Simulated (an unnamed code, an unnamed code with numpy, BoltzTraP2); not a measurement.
# Ca2AsI: hole mobility, acoustic against temperature, fitted and tested on a withheld row

System: Ca2AsI, 2 Ca, 1 As and 1 I in the cell, space group R-3m. Cell as run: a = 7.614, b = 7.614, c = 7.614 Å, angles 32.5, 32.5, 32.5°, 4 atoms. From the study “Ca2AsI: polar coupling, polarons and model mobilities”.

Method: DFT LDA, scalar-relativistic, plane waves, PAW (unnamed code). Settings shared by all rows: cutoff 420 eV. The relaxation-time mobilities include in-scattering, computed again from the inputs after a first pass without it. The continuum model cannot tell whether a carrier traps itself on a few atoms, as holes do in many halides and oxides. Two models stand side by side: the polaron model dresses the carrier and counts polar modes alone, while the relaxation-time model keeps the bare mass and adds acoustic and impurity scattering, so their mobilities need not agree. Hellwarth's formula also reads low where kT is well under the phonon energy, by about 3kT/2ħω. These are closed-form models on parabolic, isotropic bands, good for trends.

Models at n = N_ionised = 1e16 cm^-3; no intervalley or optical deformation scattering.

Results; the value marked ? is withheld:

| temperature (K) | hole mobility, acoustic (cm²/Vs) |
| --- | --- |
| 100 | 756.0 |
| 150 | 411.0 |
| 200 | ? |
| 300 | 145.0 |
| 400 | 94.5 |
| 500 | 67.6 |
| 700 | 40.8 |

**Question.** What hole mobility, acoustic should the row at temperature = 200 K hold? Fit a suitable law to the other rows.

**Law.** Phonon-limited mobilities often follow a power of the temperature over a limited range, a straight line of ln μ against ln T. Only rows from 200 K up are used. In symbols, ln μ = c0 + c1 ln T, with hole mobility, acoustic in cm²/Vs.

**Fit.** Least squares on 4 rows: the means are 6.11525 for ln T and 4.3619 for ln μ; the sums about the means are Sxx = 0.384441 and Sxy = -0.575494. So c1 = Sxy/Sxx = -1.497 and c0 = 4.3619 − c1 × 6.11525 = 13.516.

| temperature (K) | ln T | ln μ | computed | fit | computed − fit |
| --- | --- | --- | --- | --- | --- |
| 300 | 5.7038 | 4.9767 | 145.0 | 145.10 | -0.10 |
| 400 | 5.9915 | 4.5486 | 94.5 | 94.32 | 0.18 |
| 500 | 6.2146 | 4.2136 | 67.6 | 67.54 | 0.06 |
| 700 | 6.5511 | 3.7087 | 40.8 | 40.81 | -0.01 |

The exponent is c1 = -1.5, so μ goes as T^-1.5 over this range. This recovers the T^(−3/2) law that the deformation-potential formula has built in.

**Prediction.** At temperature = 200 K, ln T = 5.2983, the fit gives ln μ = 5.5844, so the law predicts 266.25 cm²/Vs. The computed value is 267.0 cm²/Vs, 0.75 above the prediction (0.3 % of it). The row lies beyond the fitted rows, so this is an extrapolation.

Measured cost of this study's runs, whether or not they are used above (LDA, Ca2AsI, 4 atoms), all on 2 threads of Intel Xeon Platinum 8375C at 2.90GHz (Ice Lake), shared host:

| program | run | k-mesh | cutoff | dense mesh | runs | wall time |
| --- | --- | --- | --- | --- | --- | --- |
| unnamed code | SCF | 6×6×6 | 420 eV | – | 1 | 3.6 s |
| unnamed code | cell relaxation | 9×9×9 | 420 eV | – | 3 | 12 to 45 s each |
| unnamed code | SCF, dense-mesh levels and bands, from a saved state | 9×9×9 | 420 eV | 18×18×18 | 1 | 28 s |
| unnamed code | SCF and states at listed k-points, from a saved state | 9×9×9 | 420 eV | – | 1 | 9.2 s |
| BoltzTraP2 | BoltzTraP2 interpolation and integration | – | – | 18×18×18 | 1 | 7.7 s |
| unnamed code | relaxation of atoms and states at listed k-points | 6×6×6 | 420 eV | – | 6 | 8.6 to 18 s each |
| unnamed code | relaxation of atoms | 6×6×6 | 420 eV | – | 1 | 18 s |
| unnamed code | DFPT phonons | 9×9×9 | 420 eV | – | 1 | 7.5 min |

[Hosts, paths, dates, database ids (printed as entryN), source tags and the programs' standing remarks are cut or masked in the printed files.]
